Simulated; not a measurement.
# Strain and the band edges of ZrO2

Aim: how do the band edges of ZrO2 move and split under small strains? The cell was relaxed beforehand at this level; its volume lies 0.9 % under that of the starting entry.

Method: DFT PBEsol, scalar-relativistic, plane waves, PAW; PAW set soft_1.

This is a report of a sequence of runs, with most program output left out.

### 1. Set-up

It takes space group P2_1/c (No. 14, monoclinic). The conventional cell has a = 5.128 Å, b = 5.212 Å, c = 5.295 Å, α = 90.00°, β = 99.61°, γ = 90.00°. Nearest to Zr lie 7 O at 2.05 to 2.25 Å. Nearest to O lie 4 Zr at 2.15 to 2.25 Å. O has 3 Zr at 2.05 to 2.15 Å nearest. Farther neighbours and most contacts between anions are not listed.

### 2. Tighter thresholds

The runs that follow take small differences, which need a base closer to rest than an ordinary relaxation gives.

Input file input.yaml:

```yaml
crystal:
  lattice:
    - [5.1275965918, 0.0, -0.0193512597]
    - [0.0, 5.2123606232, 0.0]
    - [-0.864038394, 0.0, 5.2238549782]
  atoms:
    - { symbol: Zr, position: [0.2771443493, 0.0432618598, 0.2094636968] }
    - { symbol: Zr, position: [0.7228556507, 0.5432618598, 0.2905363032] }
    - { symbol: Zr, position: [0.7228556507, 0.9567381402, 0.7905363032] }
    - { symbol: Zr, position: [0.2771443493, 0.4567381402, 0.7094636968] }
    - { symbol: O, position: [0.4486987334, 0.7577101862, 0.4796175922] }
    - { symbol: O, position: [0.5513012666, 0.2577101862, 0.0203824078] }
    - { symbol: O, position: [0.5513012666, 0.2422898138, 0.5203824078] }
    - { symbol: O, position: [0.4486987334, 0.7422898138, 0.9796175922] }
    - { symbol: O, position: [0.0700042218, 0.3365321965, 0.3412850316] }
    - { symbol: O, position: [0.9299957782, 0.8365321965, 0.1587149684] }
    - { symbol: O, position: [0.9299957782, 0.6634678035, 0.6587149684] }
    - { symbol: O, position: [0.0700042218, 0.1634678035, 0.8412850316] }
kpoints:
  mp_grid: { grid: [4, 4, 4] }
hamiltonian:
  xc: pbesol
  pseudopotentials: { kind: paw, paw: { folder: soft_1 }, xc_functional: pbe }
scf:
  occupations: { method: fixed }
output:
  forces: true
  stress: true
  eigenvalues: true
  write_density: true
  write_potential: true
  elf: true
  volumetric_format: npy
basis:
  ecutwfc: 600.0
relax:
  adjacent_minimum: "off"
  f_tol: 0.001
  max_steps: 60
  cell: { stress_tol: 0.01 }
```

Launch:

```console
$ dft run input.yaml --threads 4 --pin off --max-ram 10240MiB --backend cpu --events-out ev --progress --plain --runs-dir out
```

Run time: 34 s. Hardware: 4 threads of Intel Xeon Platinum 8488C (Sapphire Rapids), shared host; peak memory 0.88 GiB; 2 min of CPU time.

Little changed from the start: no atom moved by 0.005 Å and no cell edge by 0.1 %.

A gap read on the k-mesh alone can miss the band edges.

Numbers from this step:

```yaml
free_energy: -21023.2470 eV
pressure: -0.001831 GPa
energy_per_atom: -1751.9373 eV
volume_per_atom: 11.63 Å³/atom
vbm_k: 0, 0, 0
cbm_k: -0.5, 0, 0
gap_on_the_ground_state_mesh: 3.595 eV
direct_gap_on_the_ground_state_mesh: 3.677 eV
```

### 3. Curvature at the band edges

Central differences along 13 directions give the curvature at each extremum. Two step lengths are used, which the caption names.

Input file input.yaml:

```yaml
crystal:
  lattice:
    - [5.1278971826, 0.0, -0.0193436611]
    - [0.0, 5.2113738804, 0.0]
    - [-0.8640783965, 0.0, 5.2246255406]
  atoms:
    - { symbol: Zr, position: [0.2771583232, 0.043259812, 0.2094666969] }
    - { symbol: Zr, position: [0.7228416768, 0.543259812, 0.2905333031] }
    - { symbol: Zr, position: [0.7228416768, 0.956740188, 0.7905333031] }
    - { symbol: Zr, position: [0.2771583232, 0.456740188, 0.7094666969] }
    - { symbol: O, position: [0.4486542541, 0.7577197759, 0.4795418016] }
    - { symbol: O, position: [0.5513457459, 0.2577197759, 0.0204581984] }
    - { symbol: O, position: [0.5513457459, 0.2422802241, 0.5204581984] }
    - { symbol: O, position: [0.4486542541, 0.7422802241, 0.9795418016] }
    - { symbol: O, position: [0.070011593, 0.3365157866, 0.3413063571] }
    - { symbol: O, position: [0.929988407, 0.8365157866, 0.1586936429] }
    - { symbol: O, position: [0.929988407, 0.6634842134, 0.6586936429] }
    - { symbol: O, position: [0.070011593, 0.1634842134, 0.8413063571] }
kpoints:
  mp_grid: { grid: [4, 4, 4] }
hamiltonian:
  xc: pbesol
  pseudopotentials: { kind: paw, paw: { folder: soft_1 }, xc_functional: pbe }
scf:
  occupations: { method: gaussian, width: 0.01 }
  n_extra_bands: 18
output:
  eigenvalues: true
  eigenstates:
    kpoints:
      - [-0.5, 0.0, 0.0]
      - [-0.493470959, 0.0, -0.001100179]
      - [-0.5, 0.006635327, 0.0]
      - [-0.500024629, 0.0, 0.0066522]
      - [-0.49538327, 0.004691885, -0.000777944]
      - [-0.49538327, -0.004691885, -0.000777944]
      - [-0.495400686, 0.0, 0.003925872]
      - [-0.495365855, 0.0, -0.005481759]
      [... 204 more points cut here ...]
basis:
  ecutwfc: 600.0
checkpoint:
  read: start.run
  write: ck
  compress: false
  write_wavefunctions: false
  write_every: 100000
```

The job ended after 28 s (4 threads; peak memory 1.7 GiB; 1.8 min of CPU time).

Numbers from this step:

```yaml
free_energy: -21023.2471 eV
gap: 3.595 eV
least_direct_gap_at_the_extrema: 3.649 eV
```

Principal masses from central differences at 0.008 and 0.03 1/Å; none where several bands meet, where no mass tensor could be fitted or where the gap at the point is too small for a parabola. Band extrema:

```
      band          point      k1  k2      k3  valleys in the zone  degeneracy  E - E_VBM (eV)  direct gap there (eV)  m1 (m_e)  m2 (m_e)  m3 (m_e)  DOS mass of one valley (m_e)  conductivity mass (m_e)  non-parabolicity (1/eV)
conduction              Y    -0.5   0       0                    1           1           3.595                  3.677     0.966     0.993        12                          2.26                     1.41                        -
conduction              Γ       0   0       0                    1           1           3.993                  3.993     0.696       1.2      2.99                          1.35                     1.15                        -
   valence              Γ       0   0       0                    1           1               0                  3.993      1.89      2.09      16.1                          3.99                      2.8                        -
   valence  (0.45,0,0.16)  0.4498   0  0.1574                    2           1         -0.0393                  3.649         1      1.36      14.1                          2.68                     1.66                        -
```

The refined gap is 3.595 eV, within a few meV of the value on the ground-state mesh.

### 4. Strained cell: uniform, +0.5 %

Uniform scaling of the cell gives the volume potentials and the stiffness against it.

The cell differs from the one that the last finished run ended in (a 5.128 → 5.154 Å, b 5.211 → 5.237 Å, c 5.296 → 5.322 Å).

input.yaml, as its differences from that of step 3:

```diff
@@ -2,5 +2,5 @@
   lattice:
-    - [5.1278971826, 0.0, -0.0193436611]
-    - [0.0, 5.2113738804, 0.0]
-    - [-0.8640783965, 0.0, 5.2246255406]
+    - [5.1535366686, 0.0, -0.0194403794]
+    - [0.0, 5.2374307499, 0.0]
+    - [-0.8683987884, 0.0, 5.2507486683]
   atoms:
@@ -25,23 +25,15 @@
   occupations: { method: gaussian, width: 0.01 }
-  n_extra_bands: 18
+  n_extra_bands: 11
 output:
+  forces: true
+  stress: true
   eigenvalues: true
-  eigenstates:
-    kpoints:
-      - [-0.5, 0.0, 0.0]
-      - [-0.493470959, 0.0, -0.001100179]
-      - [-0.5, 0.006635327, 0.0]
-      - [-0.500024629, 0.0, 0.0066522]
-      - [-0.49538327, 0.004691885, -0.000777944]
-      - [-0.49538327, -0.004691885, -0.000777944]
-      - [-0.495400686, 0.0, 0.003925872]
-      - [-0.495365855, 0.0, -0.005481759]
-      [... 204 more points cut here ...]
+  eigenstates: { kpoints: [[0.5, 0.0, 0.0], [0.0, 0.0, 0.0], [0.0, 0.0, 0.0]] }
+  write_potential: true
+  volumetric_format: npy
 basis:
   ecutwfc: 600.0
-checkpoint:
-  read: start.run
-  write: ck
-  compress: false
-  write_wavefunctions: false
-  write_every: 100000
+relax:
+  adjacent_minimum: "off"
+  f_tol: 0.002
+  max_steps: 30
```

Run time: 34 s. Hardware: 4 threads; peak memory 0.87 GiB; 2.1 min of CPU time.

Step by step:

```
step  energy less that of the first step (eV)  largest force component (eV/Å)
   1                                   0.0000                          0.0761
   2                                  -0.0015                          0.0385
   3                                  -0.0024                          0.0284
   4                                  -0.0037                          0.0100
   5                                  -0.0039                          0.0023
   6                                  -0.0039                          0.0003
```

Forces are held to the 4 operations that the run works with; a distortion that breaks them can't arise in this run.

The atoms that moved most (Å):

```
atom      dx      dy      dz  length
 O11   0.016   0.024  -0.022   0.037
  O9  -0.016  -0.024   0.022   0.037
 O12  -0.016   0.024   0.022   0.037
 O10   0.016  -0.024  -0.022   0.037
  O6  -0.011  -0.002   0.009   0.014
  O5   0.011  -0.002  -0.009   0.014
  O7  -0.011   0.002   0.009   0.014
  O8   0.011   0.002  -0.009   0.014
```

Final coordinates:

```
Zr O
1.0
     5.15354    0.00000   -0.01944
     0.00000    5.23743    0.00000
    -0.86840    0.00000    5.25075
Zr O
4 8
Direct
  0.27654 0.04393 0.20973
  0.72346 0.54393 0.29027
  0.72346 0.95607 0.79027
  0.27654 0.45607 0.70973
  0.45050 0.75742 0.47780
  0.54950 0.25742 0.02220
  0.54950 0.24258 0.52220
  0.45050 0.74258 0.97780
  0.06754 0.33195 0.34557
  0.93246 0.83195 0.15443
  0.93246 0.66805 0.65443
  0.06754 0.16805 0.84557
```

From the run's Fermi level; bands 1 to 48 are filled. Levels at the listed points:

```
 k1  k2  k3  band 46 (eV)  band 47 (eV)  band 48 (eV)  band 49 (eV)  band 50 (eV)  band 51 (eV)
0.5   0   0        -2.349        -2.207        -1.876         1.796         2.701         2.777
  0   0   0        -2.344        -1.974        -1.796         2.196         2.511         2.841
  0   0   0        -2.344        -1.974        -1.796         2.196         2.511         2.841
```

The pressure is -2.91 GPa.

### 5. Strained cell: uniform, -0.5 %

The same strain reversed: the difference of the two runs gives the linear term.

The cell differs from the one that the last finished run ended in (a 5.154 → 5.102 Å, b 5.237 → 5.185 Å, c 5.322 → 5.269 Å).

input.yaml, as its differences from that of step 4:

```diff
@@ -2,5 +2,5 @@
   lattice:
-    - [5.1535366686, 0.0, -0.0194403794]
-    - [0.0, 5.2374307499, 0.0]
-    - [-0.8683987884, 0.0, 5.2507486683]
+    - [5.1022576967, 0.0, -0.0192469428]
+    - [0.0, 5.185317011, 0.0]
+    - [-0.8597580045, 0.0, 5.1985024129]
   atoms:
```

Wall time 30 s (4 threads); peak memory 0.86 GiB.

Step by step:

```
step  energy less that of the first step (eV)  largest force component (eV/Å)
   1                                   0.0000                          0.0793
   2                                  -0.0016                          0.0363
   3                                  -0.0025                          0.0267
   4                                  -0.0045                          0.0116
   5                                  -0.0046                          0.0030
   6                                  -0.0046                          0.0001
```

Forces are held to the 4 operations that the run works with; a distortion that breaks them can't arise in this run.

The atoms that moved most (Å):

```
atom      dx      dy      dz  length
 O10  -0.021   0.031   0.027   0.046
 O11  -0.021  -0.031   0.027   0.046
 O12   0.021  -0.031  -0.027   0.046
  O9   0.021   0.031  -0.027   0.046
  O8  -0.010  -0.002   0.009   0.014
  O7   0.010  -0.002  -0.009   0.014
  O6   0.010   0.002  -0.009   0.014
  O5  -0.010   0.002   0.009   0.014
```

The relaxed structure:

```
Zr O
1.0
     5.10226    0.00000   -0.01925
     0.00000    5.18532    0.00000
    -0.85976    0.00000    5.19850
Zr O
4 8
Direct
  0.27769 0.04269 0.20927
  0.72231 0.54269 0.29073
  0.72231 0.95731 0.79073
  0.27769 0.45731 0.70927
  0.44690 0.75820 0.48121
  0.55310 0.25820 0.01879
  0.55310 0.24180 0.51879
  0.44690 0.74180 0.98121
  0.07320 0.34253 0.33603
  0.92680 0.84253 0.16397
  0.92680 0.65747 0.66397
  0.07320 0.15747 0.83603
```

From the run's Fermi level; bands 1 to 48 are filled. Levels at the listed points:

```
 k1  k2  k3  band 46 (eV)  band 47 (eV)  band 48 (eV)  band 49 (eV)  band 50 (eV)  band 51 (eV)
0.5   0   0        -2.425        -2.147         -1.89         1.808          2.83         2.978
  0   0   0        -2.235        -1.974        -1.808         2.195         2.693         2.942
  0   0   0        -2.235        -1.974        -1.808         2.195         2.693         2.942
```

The pressure is 2.96 GPa.

### 6. Strained cell: along x, +0.5 %

A stretch along x gives the potentials and stresses for that axis.

The cell differs from the one that the last finished run ended in (a 5.102 → 5.154 Å, b 5.185 → 5.211 Å, c 5.269 → 5.296 Å).

input.yaml, as its differences from that of step 5:

```diff
@@ -2,5 +2,5 @@
   lattice:
-    - [5.1022576967, 0.0, -0.0192469428]
-    - [0.0, 5.185317011, 0.0]
-    - [-0.8597580045, 0.0, 5.1985024129]
+    - [5.1535366686, 0.0, -0.0193436611]
+    - [0.0, 5.2113738804, 0.0]
+    - [-0.8683987884, 0.0, 5.2246255406]
   atoms:
```

The job ended after 32 s (4 threads; peak memory 0.86 GiB; 2.1 min of CPU time).

Step by step:

```
step  energy less that of the first step (eV)  largest force component (eV/Å)
   1                                   0.0000                          0.0640
   2                                  -0.0004                          0.0415
   3                                  -0.0008                          0.0129
   4                                  -0.0009                          0.0114
   5                                  -0.0011                          0.0022
   6                                  -0.0011                          0.0023
   7                                  -0.0011                          0.0001
```

The run keeps the 4 symmetry operations that it works with, so distortions that break them were not tested.

The atoms that moved most (Å):

```
atom      dx      dy      dz  length
 O11   0.007   0.010  -0.008   0.015
  O9  -0.007  -0.010   0.008   0.015
 O12  -0.007   0.010   0.008   0.015
 O10   0.007  -0.010  -0.008   0.015
  O6  -0.006  -0.002   0.002   0.007
  O5   0.006  -0.002  -0.002   0.007
  O7  -0.006   0.002   0.002   0.007
  O8   0.006   0.002  -0.002   0.007
```

The relaxed structure:

```cif
data_structure
_symmetry_space_group_name_H-M 'P 1'
_symmetry_Int_Tables_number 1
_cell_length_a 5.1536
_cell_length_b 5.2114
_cell_length_c 5.2963
_cell_angle_alpha 90.000
_cell_angle_beta 99.652
_cell_angle_gamma 90.000
_cell_volume 140.23
loop_
_atom_site_label
_atom_site_type_symbol
_atom_site_fract_x
_atom_site_fract_y
_atom_site_fract_z
_atom_site_occupancy
Zr1 Zr 0.27672 0.04324 0.20933 1
Zr2 Zr 0.72328 0.54324 0.29067 1
Zr3 Zr 0.72328 0.95676 0.79067 1
Zr4 Zr 0.27672 0.45676 0.70933 1
O5 O 0.44982 0.75737 0.47918 1
O6 O 0.55018 0.25737 0.02082 1
O7 O 0.55018 0.24263 0.52082 1
O8 O 0.44982 0.74263 0.97918 1
O9 O 0.06888 0.33456 0.34282 1
O10 O 0.93112 0.83456 0.15718 1
O11 O 0.93112 0.66544 0.65718 1
O12 O 0.06888 0.16544 0.84282 1
```

From the run's Fermi level; bands 1 to 48 are filled. Levels at the listed points:

```
 k1  k2  k3  band 46 (eV)  band 47 (eV)  band 48 (eV)  band 49 (eV)  band 50 (eV)  band 51 (eV)
0.5   0   0        -2.377        -2.198        -1.875         1.796         2.738         2.827
  0   0   0        -2.317        -2.004        -1.796         2.196         2.533         2.836
  0   0   0        -2.317        -2.004        -1.796         2.196         2.533         2.836
```

First to last step the energy falls by 0.001 eV; the largest move, 0.015 Å, is that of O11 and 3 other atoms alike.

### 7. Strained cell: along x, -0.5 %

The opposite sign, so that central differences cancel the even orders.

The cell differs from the one that the last finished run ended in (a 5.154 → 5.102 Å; other edges change by under 0.2 %).

input.yaml, as its differences from that of step 6:

```diff
@@ -2,5 +2,5 @@
   lattice:
-    - [5.1535366686, 0.0, -0.0193436611]
+    - [5.1022576967, 0.0, -0.0193436611]
     - [0.0, 5.2113738804, 0.0]
-    - [-0.8683987884, 0.0, 5.2246255406]
+    - [-0.8597580045, 0.0, 5.2246255406]
   atoms:
```

Wall time 28 s (4 threads); peak memory 0.86 GiB; 1.8 min of CPU time.

The steps of the relaxation:

```
step  energy less that of the first step (eV)  largest force component (eV/Å)
   1                                   0.0000                          0.0664
   2                                  -0.0005                          0.0425
   3                                  -0.0008                          0.0140
   4                                  -0.0010                          0.0135
   5                                  -0.0011                          0.0015
   6                                  -0.0011                          0.0015
```

Forces are held to the 4 operations that the run works with; a distortion that breaks them can't arise in this run.

The atoms that moved most (Å):

```
atom      dx      dy      dz  length
 O10  -0.008   0.011   0.009   0.016
 O12   0.008  -0.011  -0.009   0.016
 O11  -0.008  -0.011   0.009   0.016
  O9   0.008   0.011  -0.009   0.016
  O8  -0.006  -0.002   0.002   0.007
  O6   0.006   0.002  -0.002   0.007
  O7   0.006  -0.002  -0.002   0.007
  O5  -0.006   0.002   0.002   0.007
```

The relaxed structure:

```cif
data_structure
_symmetry_space_group_name_H-M 'P 1'
_symmetry_Int_Tables_number 1
_cell_length_a 5.1023
_cell_length_b 5.2114
_cell_length_c 5.2949
_cell_angle_alpha 90.000
_cell_angle_beta 99.562
_cell_angle_gamma 90.000
_cell_volume 138.83
loop_
_atom_site_label
_atom_site_type_symbol
_atom_site_fract_x
_atom_site_fract_y
_atom_site_fract_z
_atom_site_occupancy
Zr1 Zr 0.27760 0.04329 0.20958 1
Zr2 Zr 0.72240 0.54329 0.29042 1
Zr3 Zr 0.72240 0.95671 0.79042 1
Zr4 Zr 0.27760 0.45671 0.70958 1
O5 O 0.44746 0.75810 0.47994 1
O6 O 0.55254 0.25810 0.02006 1
O7 O 0.55254 0.24190 0.52006 1
O8 O 0.44746 0.74190 0.97994 1
O9 O 0.07129 0.33870 0.33964 1
O10 O 0.92871 0.83870 0.16036 1
O11 O 0.92871 0.66130 0.66036 1
O12 O 0.07129 0.16130 0.83964 1
```

From the run's Fermi level; bands 1 to 48 are filled. Levels at the listed points:

```
 k1  k2  k3  band 46 (eV)  band 47 (eV)  band 48 (eV)  band 49 (eV)  band 50 (eV)  band 51 (eV)
0.5   0   0        -2.387         -2.16        -1.885         1.799         2.785         2.912
  0   0   0         -2.27        -1.943        -1.799         2.193         2.664         2.941
  0   0   0         -2.27        -1.943        -1.799         2.193         2.664         2.941
```

### 8. Strained cell: along y, +0.5 %

A stretch along y gives the potentials and stresses for that axis.

The cell differs from the one that the last finished run ended in (a 5.102 → 5.128 Å, b 5.211 → 5.237 Å).

input.yaml, as its differences from that of step 7:

```diff
@@ -2,5 +2,5 @@
   lattice:
-    - [5.1022576967, 0.0, -0.0193436611]
-    - [0.0, 5.2113738804, 0.0]
-    - [-0.8597580045, 0.0, 5.2246255406]
+    - [5.1278971826, 0.0, -0.0193436611]
+    - [0.0, 5.2374307499, 0.0]
+    - [-0.8640783965, 0.0, 5.2246255406]
   atoms:
```

Wall time 21 s (4 threads); peak memory 0.87 GiB.

From the run's Fermi level; bands 1 to 48 are filled. Levels at the listed points:

```
 k1  k2  k3  band 46 (eV)  band 47 (eV)  band 48 (eV)  band 49 (eV)  band 50 (eV)  band 51 (eV)
0.5   0   0        -2.366        -2.177        -1.881         1.794         2.747         2.874
  0   0   0        -2.303         -1.95        -1.794         2.184         2.589         2.898
  0   0   0        -2.303         -1.95        -1.794         2.184         2.589         2.898
```

(Part 1 of 2 ends here.)

[Launcher and loader lines and one remark on files are left out of these logs.]

[Logs are printed without paths, hosts, clocks, repeated set-up lines and the standing remarks that a program may print on its own settings, such as how far it seeks lower states.]

[Hosts, paths, dates, database ids (printed as entryN), source tags and the programs' standing remarks are cut or masked in the printed files.]
